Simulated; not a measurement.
## What other settings do to the phonons of Yb (Fm-3m, 1 atom in the cell)

Wanted: the effect of changed and faulty phonon settings on Yb (Fm-3m, 1 atom in the cell).

Program: an electronic-structure code. Level of theory: DFT PBEsol, scalar-relativistic, plane waves, PAW. Results are calculated unless marked as measured.

### 1. The structure

It takes space group Fm-3m (No. 225, cubic). Conventional cell: a = 5.039 Å, b = 5.039 Å, c = 5.039 Å, α = 90.00°, β = 90.00°, γ = 90.00°. Nearest to Yb lie 12 Yb at 3.56 Å.

### 2. The dispersion

The cell comes from relaxations at this level that are not shown. Stability and thermal properties need the whole zone. Linear response on a 4×4×4 q mesh gives force constants as far as a supercell of that size would.

The input, input.yaml:

```yaml
crystal:
  lattice:
    - [0.0, 2.5192807239, 2.5192807239]
    - [2.5192807239, 0.0, 2.5192807239]
    - [2.5192807239, 2.5192807239, 0.0]
  atoms:
    - { symbol: Yb, position: [0.0, 0.0, 0.0] }
kpoints:
  mp_grid: { grid: [16, 16, 16] }
hamiltonian:
  xc: pbesol
scf:
  occupations: { method: methfessel_paxton, width: 0.2 }
output:
  eigenvalues: true
phonons:
  method: dfpt
  qmesh: [4, 4, 4]
  temperatures: { t_max: 1000, t_step: 50 }
  qpath:
    path:
      - [[0.0, 0.0, 0.0], [0.5, 0.0, 0.5], [0.625, 0.25, 0.625]]
      - [[0.375, 0.375, 0.75], [0.0, 0.0, 0.0], [0.5, 0.5, 0.5], [0.5, 0.25, 0.75], [0.5, 0.0, 0.5]]
    npoints: 10
```

On the command line:

```console
$ dft run input.yaml --threads 8 --pin off --max-ram 14336MiB --backend cpu --events-out ev --progress --plain --runs-dir out
```

Numbers of over 12 decimals in the logs are rounded to 6 here.

The log of the run:

```text
Engine: dft, x86_64-unknown-linux-gnu
Pseudopotentials: kind: paw
Pseudopotential: Yb, paw, valence charge 24, recommended cutoff 420 eV (normal), Yb.paw
Functional definition: PBEsol
  exchange = pbesol_x
  correlation = pbesol_c
Crystal: 1 atoms, lattice volume = 31.979 Å³
Basis set: ecut = 420 eV, 609 PW (Γ), exchange–correlation on 48×48×48 points (8 copies of the dense FFT grid, shifted against one another)
Bands: 16, of which v1, the nominal top of the filled ones, is band 12 counted from 1 (11 counted from 0)
Symmetry: 48 space group operations
k-points: 145 of 4096
Non-local potential: Yb, projectors of the file, l = 0: 3, l = 1: 2, l = 2: 2, l = 3: 3
PAW form: soft (Blöchl's): semilocal exchange-correlation on the pseudo side does not see the compensation charge
PAW frozen core: Yb, regenerated for the run's functional, and the local potential with it (the file was generated under x = pbe(κ = 0.804, μ = 0.219515), c = pbe(β = 0.066725))
PAW one-centre angular grid: Yb, 590 points (default); XC on 64 Gauss nodes
Initial density: superposition of atomic densities (chi_scale 0.1, normalization cell)
Initial wavefunctions: pseudopotential atomic-orbital guess
Functional: x = pbesol(κ = 0.804, μ = 0.123457), c = pbesol(β = 0.046)
SCF iter   1: F=—  HF=-13676.465000 eV  |F-HF|=—  |Δ(HF+E_count)|=         —  Δρ=2.83e-2  dr2=1.94e-1  ethr=3.10e-3  ⟨swp⟩=5.1  Hψ=11305  notcnv=0
preconditioner: auto → Kerker (q_TF=auto, 2.601 Å⁻¹)  [metal: Δε(μ)=0.007 eV  Ē_g=10.052 eV  σ=0.200 eV  W_gap=0.03  n_scr=14 (ndim 8)  ℏωp=30.8 eV  f_vac=0.000  D(μ)=7.18/eV (n_scr^D=136)]
SCF iter   2: F=—  HF=-13676.458110 eV  |F-HF|=—  |Δ(HF+E_count)|=   6.89e-3  S|Δr|=    0.00e0  Δρ=1.23e-2  dr2=3.73e-2  ethr=8.07e-4  ⟨swp⟩=2.1  Hψ=4688  notcnv=0
SCF iter   3: F=—  HF=-13676.461443 eV  |F-HF|=—  |Δ(HF+E_count)|=   3.33e-3  S|Δr|=    0.00e0  Δρ=4.72e-3  dr2=6.35e-3  ethr=1.55e-4  ⟨swp⟩=1.9  Hψ=3150  notcnv=0
SCF iter   4: F=—  HF=-13676.460710 eV  |F-HF|=—  |Δ(HF+E_count)|=   7.33e-4  S|Δr|=    0.00e0  Δρ=7.40e-4  dr2=2.12e-4  ethr=2.65e-5  ⟨swp⟩=2.2  Hψ=3991  notcnv=0
SCF iter   5: F=—  HF=-13676.460837 eV  |F-HF|=—  |Δ(HF+E_count)|=   1.26e-4  S|Δr|=    0.00e0  Δρ=5.34e-4  dr2=1.30e-4  ethr=8.82e-7  ⟨swp⟩=2.8  Hψ=3465  notcnv=0
SCF iter   6: F=—  HF=-13676.460825 eV  |F-HF|=—  |Δ(HF+E_count)|=   1.13e-5  S|Δr|=    0.00e0  Δρ=2.25e-4  dr2=1.80e-5  ethr=5.43e-7  ⟨swp⟩=2.0  Hψ=3371  notcnv=0
SCF iter   7: F=—  HF=-13676.460816 eV  |F-HF|=—  |Δ(HF+E_count)|=   9.61e-6  S|Δr|=    0.00e0  Δρ=8.70e-5  dr2=1.24e-6  ethr=7.51e-8  ⟨swp⟩=2.5  Hψ=3565  notcnv=0
SCF iter   8: F=—  HF=-13676.460815 eV  |F-HF|=—  |Δ(HF+E_count)|=   8.34e-7  S|Δr|=    0.00e0  Δρ=2.71e-5  dr2=1.90e-7  ethr=5.16e-9  ⟨swp⟩=2.1  Hψ=4107  notcnv=0
SCF iter   9: F=—  HF=-13676.460815 eV  |F-HF|=—  |Δ(HF+E_count)|=   3.05e-8  S|Δr|=    0.00e0  Δρ=5.55e-6  dr2=7.48e-9  ethr=7.90e-10  ⟨swp⟩=2.0  Hψ=3677  notcnv=0
SCF iter  10: F=—  HF=-13676.460815 eV  |F-HF|=—  |Δ(HF+E_count)|=   1.61e-9  S|Δr|=    0.00e0  Δρ=1.29e-6  dr2=4.94e-10  ethr=3.12e-11  ⟨swp⟩=2.7  Hψ=4371  notcnv=0
SCF iter  11: F=—  HF=-13676.460815 eV  |F-HF|=—  |Δ(HF+E_count)|=  7.64e-11  S|Δr|=    0.00e0  Δρ=3.59e-7  dr2=3.81e-11  ethr=2.06e-12  ⟨swp⟩=2.2  Hψ=3663  notcnv=0
SCF iter  12: F=-13676.460815 eV  HF=-13676.460815 eV  |F-HF|=0.00e0  |Δ(HF+E_count)|=  3.64e-12  S|Δr|=    0.00e0  Δρ=2.36e-8  dr2=1.64e-13  ethr=1.00e-12  ⟨swp⟩=6.7  Hψ=12026  notcnv=0
the search or the solves at the SCF's close seem to have found levels that the self-consistency loop had missed (the run counts 1). By its estimate they hold under 1e-12 electrons; where the run keeps them, the occupations were computed again with them
SCF 1 converged in 12 iterations: F = -13676.460815 eV  dr2 = 1.64e-13
  greatest PAW one-centre occupation: 0.997 electrons in one spin orbital (limit 2), on the Yb atom at site 0 (counted from 0), in its partial waves of l = 0
NSCF: frozen V_eff on 145 k-points
NSCF: frozen V_eff on 349 k-points
DFPT response loops at q = (0, 0, 0) (fractional): preconditioner auto → Kerker (q_TF=auto, 2.601 Å⁻¹) (partly filled bands, converged f_vac=0.000); β = 1.00, the filter's whole step (`scf.mixing.beta` (0.50) is not read by the response loops under this deck's `scf.mixing.preconditioner`; to damp them name `kerker` or `kerker_dos`, under which they read `scf.mixing.beta`, and type it under 1.00, their step now; both keys bind the ground state too); Broyden in place of MSR1
NSCF: frozen V_eff on 4352 k-points
DFPT response loops at q = (0, 0, 0.25) (fractional): mixed as the last ones told, above
NSCF: frozen V_eff on 2196 k-points
DFPT response loops at q = (0, 0, -0.5) (fractional): mixed as the last ones told, above
NSCF: frozen V_eff on 2320 k-points
DFPT response loops at q = (0, 0.25, 0.25) (fractional): mixed as the last ones told, above
NSCF: frozen V_eff on 8192 k-points
DFPT response loops at q = (0, 0.25, -0.5) (fractional): mixed as the last ones told, above
NSCF: frozen V_eff on 4352 k-points
DFPT response loops at q = (0, 0.25, -0.25) (fractional): mixed as the last ones told, above
NSCF: frozen V_eff on 1242 k-points
DFPT response loops at q = (0, -0.5, -0.5) (fractional): mixed as the last ones told, above
NSCF: frozen V_eff on 2320 k-points
DFPT response loops at q = (0.25, -0.5, -0.25) (fractional): mixed as the last ones told, above
SCF converged after 12 iterations
Stability not checked: this state was not tested for a lower state beside it, because cold or Methfessel-Paxton smearing, or corrected tetrahedra, fill the levels in a way that the test cannot read (fill_not_monotonic; see scf.lower_state_search)
Free energy (F): -13676.460815 eV
Harris-Foulkes:  -13676.460815 eV  (|F-HF|=0.00e0)
Internal energy: -13676.569541 eV  (E = F + TS)
E sigma→0 (E₀):  -13676.487996 eV
Entropy (-TS):   0.108726 eV (108.726 meV/atom)
Fermi energy:    11.946299 eV
--- Per-component energies (eV) ---
  E_band       = 34.807421
  E_kinetic    = 356.457411
  E_local      = -6044.085483  (includes V_loc(G=0)·N_el)
  E_nonlocal   = 553.977146
  E_hartree    = 2628.642041
  E_xc         = -162.307077
  E_vxc        = -203.088061  (∫ρ·V_xc dr)
  E_paw        = -7236.712042  (= ΣΔE_a)
  E_vpaw       = 114.262353  (= ΣTr[D̂ρ^β])
  E_aug_tail   = 0.000002  (compensation charges beyond the density's cutoff)
  E_ewald      = -3773.670732
  E_core_change = 1.129194  (= ΣΔE_core)
  E_smearing   = 0.108726  (= −TS)
  E_closure    = 0.000000  (closes the sum)
  Σ components = -13676.460815   (vs F -13676.460815, Δ=0.00e0)
--- Band table (eV; the first three rows and the last of 145) ---
  k-point 0: bands = [... 8 lower, 11.6928, 11.8337, 11.8337, 11.8337, 15.0045, 15.0045, 15.0045, 17.4158]
  k-point 1: bands = [... 8 lower, 11.6955, 11.8267, 11.8267, 11.8339, 14.8692, 15.0599, 15.0599, 17.3464]
  k-point 2: bands = [... 8 lower, 11.7033, 11.8085, 11.8085, 11.8344, 14.5223, 15.1956, 15.1956, 17.2005]
  k-point 144: bands = [... 8 lower, 11.7259, 11.7259, 11.7873, 12.0351, 12.9268, 12.9268, 15.2445, 19.7583]
--- Phonons (Γ-DFPT): 1 representative perturbation + reference (Σ response iterations 3) ---
  ASR residual: 3.171e-6 → 0.000e0 eV/Å²; symmetrization residual: 1.199e-11 eV/Å²
  ASR residual per site (eV/Å²): 3.17e-6
  Γ frequencies (cm⁻¹): 0.00 0.00 0.00
--- Phonons (arbitrary-q DFPT): 8 irreducible q on the 4×4×4 mesh ---
  q = [0.0000, 0.0000, 0.0000] (star 1, of the zone-centre solve; hermiticity 4.72e-7, symmetrization 3.55e-6): 0.00 0.00 0.00
  q = [0.0000, 0.0000, 0.2500] (star 8, 1 solved perturbation on 2176 of 4096 k-point pairs; hermiticity 8.57e-7, symmetrization 4.29e-7): 30.40 30.40 65.25
  q = [0.0000, 0.0000, -0.5000] (star 4, 1 solved perturbation on 1098 of 4096 k-point pairs; hermiticity 4.69e-8, symmetrization 2.35e-8): 46.52 46.52 91.86
  q = [0.0000, 0.2500, 0.2500] (star 6, 2 solved perturbations in 1808 linear systems a pass and spin channel, the states on 1160 of 4096 k-point pairs; hermiticity 3.92e-7, symmetrization 1.96e-7): 50.55 50.55 61.01
  q = [0.0000, 0.2500, -0.5000] (star 24, 2 solved perturbations in 6272 linear systems a pass and spin channel, the states on 4096 of 4096 k-point pairs; hermiticity 4.58e-7, symmetrization 8.24e-8): 60.40 66.18 89.95
  q = [0.0000, 0.2500, -0.2500] (star 12, 2 solved perturbations in 3336 linear systems a pass and spin channel, the states on 2176 of 4096 k-point pairs; hermiticity 3.29e-7, symmetrization 2.23e-7): 42.47 69.40 79.39
  q = [0.0000, -0.5000, -0.5000] (star 3, 2 solved perturbations in 970 linear systems a pass and spin channel, the states on 621 of 4096 k-point pairs; hermiticity 8.86e-8, symmetrization 7.90e-8): 73.79 73.79 98.24
  q = [0.2500, -0.5000, -0.2500] (star 6, 2 solved perturbations in 1749 linear systems a pass and spin channel, the states on 1160 of 4096 k-point pairs; hermiticity 2.09e-7, symmetrization 1.32e-7): 65.23 86.08 86.08
  sum rule: each row above includes the acoustic sum rule's correction from the zone centre's row sums; it moved no ω² by more than (0.07 cm⁻¹)²
  mesh force constants: q→R imaginary residual 0.00e0; ASR residual 3.171e-6 → 0.000e0 eV/Å²; symmetrization residual 1.332e-15 eV/Å²
  interpolated dispersion: 62 rows × 3 modes
  density of states and harmonic sums: on the 24×24×24 q-mesh, interpolated from the force constants of a 4×4×4 supercell (no non-analytic term)
  largest difference from the sums on the solved wave vectors: F 1.58e-2 eV, S 1.98e-5 and C_V 4.02e-6 eV/K
  zero-point energy: 0.012021 eV/cell   skipped modes (ω ≤ 0): 3   left out of the sums: 7.23e-5 of the cell's modes: C_V's classical limit lies that fraction below 3 k_B per atom; for a crystal, a wire or a layer, F and S can be off by more, and a phonons.interpolated_qmesh denser along its periods is the remedy for the sampling
```

Run time: 1.8 min. Hardware: 8 threads of Intel Xeon Platinum 8488C (Sapphire Rapids), shared host; peak memory 5 GiB.

Reading the cycles: dr2 is the Hartree energy of the density residual (eV), the measure of convergence; HF is the Harris–Foulkes estimate of the energy, which meets the free energy F at convergence.

Numbers from this step:

```
volume per atom                                         : 31.98 Å³
gap on the k-mesh                                       : 0 eV
sum-rule residual before enforcement                    : 3.17e-6 eV/Å²
lowest frequency on the path                            : 0 cm⁻¹
highest frequency on the path or at a solved wavevector : 98.24 cm⁻¹
mean frequency                                          : 64.6 cm⁻¹
Debye temperature (second moment)                       : 125 K
logarithmic mean frequency                              : 61.2 cm⁻¹
lowest mode on the q mesh (acoustic modes at Γ apart)   : 30.4 cm⁻¹
zero-point energy per atom                              : 12.02 meV
heat capacity at 300 K                                  : 24.73 J/(mol atoms K)
vibrational entropy at 300 K                            : 55.62 J/(mol atoms K)
```

Frequencies (cm⁻¹) solved at each irreducible wavevector; negative means imaginary. Frequencies by wavevector, by row:

```csv
q in reciprocal lattice units,star,mode 1,mode 2,mode 3
0 0 0,1,0,0,0
0 0 0.25,8,30.4,30.4,65.2
0 0 -0.5,4,46.5,46.5,91.9
0 0.25 0.25,6,50.5,50.5,61
0 0.25 -0.5,24,60.4,66.2,90
0 0.25 -0.25,12,42.5,69.4,79.4
0 -0.5 -0.5,3,73.8,73.8,98.2
0.25 -0.5 -0.25,6,65.2,86.1,86.1
```

Symmetry leaves 8 wavevectors to solve. The lowest mode among them, the acoustic zeros apart, lies at q = (0, 0, 0.25) and is real, 30.4 cm⁻¹.

### 3. Test: finite displacements in the unit cell alone

The change under test: finite displacements in the unit cell alone. Against the base run the input also has a cap on SCF iterations.

input.yaml, the sections that differ from step 2:

```yaml
scf:
  occupations: { method: methfessel_paxton, width: 0.2 }
  max_iter: 70
phonons:
  method: fd
# crystal, kpoints, hamiltonian, output: as in step 2
```

The log of the run:

```text
Error: invalid value for `phonons.supercell`: required by the finite-displacement method on a deck with neither qmesh nor qpoints — the diagonal repeat sets the real-space truncation of the force constants; set supercell: [n1, n2, n3], or qmesh: [n1, n2, n3] to solve the wavevectors of that mesh each in its own smallest supercell, or method: dfpt for the supercell-free response
```

Elapsed: 0.02 s, on 8 threads; peak memory 0.044 GiB.

The program refused the input before any cycle.

The program's message: “Error: invalid value for `phonons.supercell`: required by the finite-displacement method on a deck with neither qmesh nor qpoints — the diagonal repeat sets the real-space truncation of the force cons …”

The fault put into the input: finite displacements without a supercell.

(Part 1 of 2 ends here.)

[Logs are printed without paths, hosts, clocks, repeated set-up lines and the standing remarks that a program may print on its own settings, such as how far it seeks lower states.]

[Hosts, paths, dates, database ids (printed as entryN), source tags and the programs' standing remarks are cut or masked in the printed files.]
